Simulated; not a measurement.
# CdS (Fm-3m): phonons and vibrational spectra, part 2 of 2

The cell of CdS (Fm-3m) is at rest. What are its phonons? After the zone centre comes a 4×4×4 q mesh on a 16×16×16 k mesh.

DFT LDA, scalar-relativistic, plane waves, PAW; PAW set soft_1.

So far, highest frequency on the path or at a solved wavevector (cm⁻¹): step 3 (response at finite wavevector) 286.

## Step 4: Finite displacements in a supercell

Finite displacements in a 2×2×2 supercell give force constants from forces alone. They are exact at the wavevectors that the supercell holds, where they check the linear-response result.

Contents of input.yaml:

```yaml
crystal:
  lattice:
    - [0.0, 2.6698506486, 2.6698506486]
    - [2.6698506486, 0.0, 2.6698506486]
    - [2.6698506486, 2.6698506486, 0.0]
  atoms:
    - { symbol: Cd, position: [0.0, 0.0, 0.0] }
    - { symbol: S, position: [0.5, 0.5, 0.5] }
kpoints:
  mp_grid: { grid: [16, 16, 16] }
hamiltonian:
  xc: lda
  pseudopotentials: { kind: paw, paw: { folder: soft_1 }, xc_functional: pbe }
scf:
  occupations: { method: methfessel_paxton, width: 0.2 }
output:
  eigenvalues: true
phonons:
  method: fd
  supercell: [2, 2, 2]
  temperatures: { t_max: 1000, t_step: 50 }
  qpath:
    path:
      - [[0.0, 0.0, 0.0], [0.5, 0.0, 0.5], [0.625, 0.25, 0.625]]
      - [[0.375, 0.375, 0.75], [0.0, 0.0, 0.0], [0.5, 0.5, 0.5], [0.5, 0.25, 0.75], [0.5, 0.0, 0.5]]
    npoints: 10
```

The run is started by

```sh
$ dft run input.yaml --threads 4 --pin off --max-ram 10240MiB --backend cpu --events-out ev --progress --plain --runs-dir out
```

Numbers of over 12 decimals in the logs are rounded to 6 here.

The log of the run:

```text
[...]
Crystal: 16 atoms, lattice volume = 304.496 Å³
Basis set: ecut = 420 eV, 5961 PW (Γ)
Bands: 119, of which v1, the nominal top of the filled ones, is band 104 counted from 1 (103 counted from 0)
Symmetry: 384 space group operations
k-points: 29 of 512
[...]
SCF iter   1: F=—  HF=-71908.457058 eV  |F-HF|=—  |Δ(HF+E_count)|=         —  Δρ=9.66e-8  dr2=2.18e-11  ethr=1.00e-12  ⟨swp⟩=3.0  Hψ=9036  notcnv=0
[...]
SCF iter   2: F=-71908.457058 eV  HF=-71908.457058 eV  |F-HF|=1.46e-11  |Δ(HF+E_count)|=  2.91e-11  S|Δr|=    0.00e0  Δρ=2.91e-8  dr2=1.55e-12  ethr=1.00e-12  ⟨swp⟩=4.0  Hψ=9751  notcnv=0
SCF 1 converged in 2 iterations: F = -71908.457058 eV  dr2 = 1.55e-12
[...]
Crystal: 2 atoms, lattice volume = 38.062 Å³
Basis set: ecut = 420 eV, 725 PW (Γ), exchange–correlation on 54×54×54 points (8 copies of the dense FFT grid, shifted against one another)
Bands: 17, of which v1, the nominal top of the filled ones, is band 13 counted from 1 (12 counted from 0)
Symmetry: 48 space group operations
k-points: 145 of 4096
[...]
SCF iter   2: F=-8988.557133 eV  HF=-8988.557133 eV  |F-HF|=5.82e-11  |Δ(HF+E_count)|=   2.78e-7  S|Δr|=    0.00e0  Δρ=4.71e-7  dr2=5.66e-11  ethr=1.00e-12  ⟨swp⟩=6.2  Hψ=10353  notcnv=0
SCF 2 converged in 2 iterations: F = -8988.557133 eV  dr2 = 5.66e-11
[...]
Symmetry: 8 space group operations
k-points: 59 of 512 (time reversal used)
[...]
SCF iter   7: F=-71908.457044 eV  HF=-71908.457044 eV  |F-HF|=0.00e0  |Δ(HF+E_count)|=  1.46e-11  S|Δr|=    0.00e0  Δρ=4.02e-8  dr2=4.95e-12  ethr=1.00e-12  ⟨swp⟩=6.0  Hψ=34858  notcnv=0
SCF 3 converged in 7 iterations: F = -71908.457044 eV  dr2 = 4.95e-12
[...]
SCF iter   7: F=-71908.457046 eV  HF=-71908.457046 eV  |F-HF|=0.00e0  |Δ(HF+E_count)|=    0.00e0  S|Δr|=    0.00e0  Δρ=2.24e-8  dr2=2.06e-12  ethr=1.00e-12  ⟨swp⟩=6.6  Hψ=33281  notcnv=0
SCF 4 converged in 7 iterations: F = -71908.457046 eV  dr2 = 2.06e-12
[...]
SCF converged after 2 iterations
[...]
Free energy (F): -71908.457058 eV
[...]
Internal energy: -71908.475147 eV  (E = F + TS)
E sigma→0 (E₀):  -71908.461580 eV
Entropy (-TS):   0.018090 eV (1.131 meV/atom)
Fermi energy:    10.783941 eV
[...]
--- Band table (eV; the first three rows and the last of 29) ---
  k-point 0: bands = [... 100 lower, 10.7060, 10.7060, 10.7060, 10.7060, 10.7060, 10.7060, 10.7060, 11.6997, ... 11 higher]
  k-point 1: bands = [... 100 lower, 10.5703, 10.5703, 10.6625, 10.6625, 10.9434, 10.9434, 10.9434, 12.1061, ... 11 higher]
  k-point 2: bands = [... 100 lower, 10.2185, 10.2185, 10.5436, 10.5436, 11.5842, 11.5842, 11.5842, 12.8650, ... 11 higher]
  k-point 28: bands = [... 100 lower, 10.0499, 10.0499, 10.0499, 10.0499, 14.3199, 14.3199, 14.3199, 14.3199, ... 11 higher]
--- Phonons: 2 displaced members + reference (amplitude 0.0025 Å, Σ member SCF iterations 14) ---
  symmetry images taken by strict's conditions (phonons.symmetry_images: auto; settled by no image being taken that strict refuses); asymmetry of the core-correction force 2.7e-14 eV/Å at the most on a site, 2.7e-13 eV/Å summed over every site of the supercell
  ASR residual: 7.253e-5 → 0.000e0 eV/Å²; symmetrization residual: 1.199e-4 eV/Å²
  largest component of a force at the reference: 3.1e-28 eV/Å
  ASR residual per site (eV/Å²): 6.21e-5 7.25e-5
  Γ frequencies (cm⁻¹): 0.00 0.00 0.00 151.83 151.83 151.83
[...]
```

Run time: 95 s. Hardware: 4 threads of Arm Neoverse V2, shared host; peak memory 2.2 GiB; 6.2 min of CPU time.

This step gave:

```
atoms in the supercell                                  : 16
sum-rule residual before enforcement                    : 7.25e-5 eV/Å²
lowest frequency on the path                            : -71.67 cm⁻¹
highest frequency on the path or at a solved wavevector : 277.8 cm⁻¹
```

Interpolated from a 2×2×2 supercell, rough between the solved points. Phonon branches along the path, in cm⁻¹:

```csv
point,branch 1,branch 2,branch 3,branch 4,branch 5,branch 6
Γ,0,0,0,152,152,152
halfway,50,50,100,169,169,190
X,56,56,86,208,208,263
halfway,56,73,87,196,214,256
U,55,89,103,163,228,237
jump to K,55,89,103,163,228,237
halfway,-21,58,87,123,168,219
Γ,0,0,0,152,152,152
halfway,-13,-13,116,116,117,221
L,-72,-72,94,94,158,278
halfway,60,73,119,119,168,261
W,83,83,98,182,226,226
halfway,67,77,88,197,211,250
X,56,56,86,208,208,263
```

The phonon branches as a text plot (rows in cm⁻¹):

```
    271 |            *                         *******
    256 |         *** ***                     *       **      ***
    241 |                ******              *          *   **
    227 |        *       ***   *            *            ***
    212 |       *   *****   *   *                           *****
    198 |         **   *     **  *         *            *    **
    183 |      ***      *      *  **      *            * ****
    169 |    ***         **     *   *    *            *
    154 |******                  ********      *******  *
    139 |                  *        *    **   *        *
    125 |                   ***** **       * *        *
    110 |                  **    *          **       * **
     96 |    *******     **      ***       *  *******    ****
     81 |   *       ****** ******         *            **********
     67 |             **       *    *                ***     ***
     52 |  *   **************   **       *          *          **
     38 |   ***              **   ** *               *
     23 | **                        *   *
      8 | *                         **  ****
     -6 |*                     *  **  **    *
    -21 |                       **
    -35 |                                    *     **
    -50 |                                     *    *
    -64 |                                      ****
         Γ           X  U|K            Γ         L        W     X
```

Tetrahedra on a 20×20×20 mesh, mean over bins of 5 cm-1. Interpolated from a 2×2×2 supercell, rough between the solved points. Phonon density of states against wavenumber; read off at these points:

```csv
wavenumber (cm⁻¹),phonon density of states (1/cm⁻¹/cell)
-72,2.0e-5
-62,0.00195
-48,0.00289
-38,0.00335
-22,0.00316
-12,0.00359
-2,0.00398
12,0.00714
22,0.00799
38,0.0131
48,0.0179
58,0.0483
62,0.0351
72,0.0314
82,0.0491
98,0.0481
108,0.0205
122,0.0163
132,0.0308
142,0.0185
152,0.0319
158,0.0276
168,0.0197
182,0.0173
192,0.0160
208,0.0165
218,0.0133
228,0.00688
242,0.0296
248,0.0307
252,0.0241
268,0.00835
278,0.0012
```

At Γ the two methods differ by at most 0.0 cm⁻¹.

## Step 5: Summary of results

```
space group (within 0.01 Å)                             : Fm-3m
volume per atom                                         : 19.0 Å³
electronic character                                    : no gap on this mesh
highest optical mode at the zone centre (no LO-TO term) : 152 cm⁻¹
lowest optical zone-centre mode                         : 152 cm⁻¹
lowest mode on the q mesh (acoustic modes at Γ apart)   : -71.7 cm⁻¹
highest frequency on the path or at a solved wavevector : 286 cm⁻¹
imaginary modes on the 4×4×4 q mesh                     : yes
```

**Reading.** Modes are clearly imaginary (beyond 10i cm⁻¹) at 1 of the 8 irreducible wavevectors, most at q = (0, 0, -0.5) (71.7i cm⁻¹), so this structure is not a minimum of the energy. The optical modes at Γ form one degenerate level at 152 cm⁻¹. The highest mode in this list at Γ, 151.8 cm⁻¹, is mostly motion of S (78 % of the kinetic energy). Finite displacements and linear response differ by 0.0 cm⁻¹ in the highest zone-centre mode. With no gap, or one that is small against the smearing, the frequencies hang on the k mesh and the smearing, most of all near Kohn anomalies. A semilocal functional can close a gap that the real compound would have, so the metallic treatment may be an artefact of the level. The PAW files were made for PBE and serve the other functionals too. These are harmonic frequencies at zero temperature: anharmonic shifts, linewidths and thermal expansion are left out.

[Logs are printed without paths, hosts, clocks, repeated set-up lines and the standing remarks that a program may print on its own settings, such as how far it seeks lower states.]

[Hosts, paths, dates, database ids (printed as entryN), source tags and the programs' standing remarks are cut or masked in the printed files.]
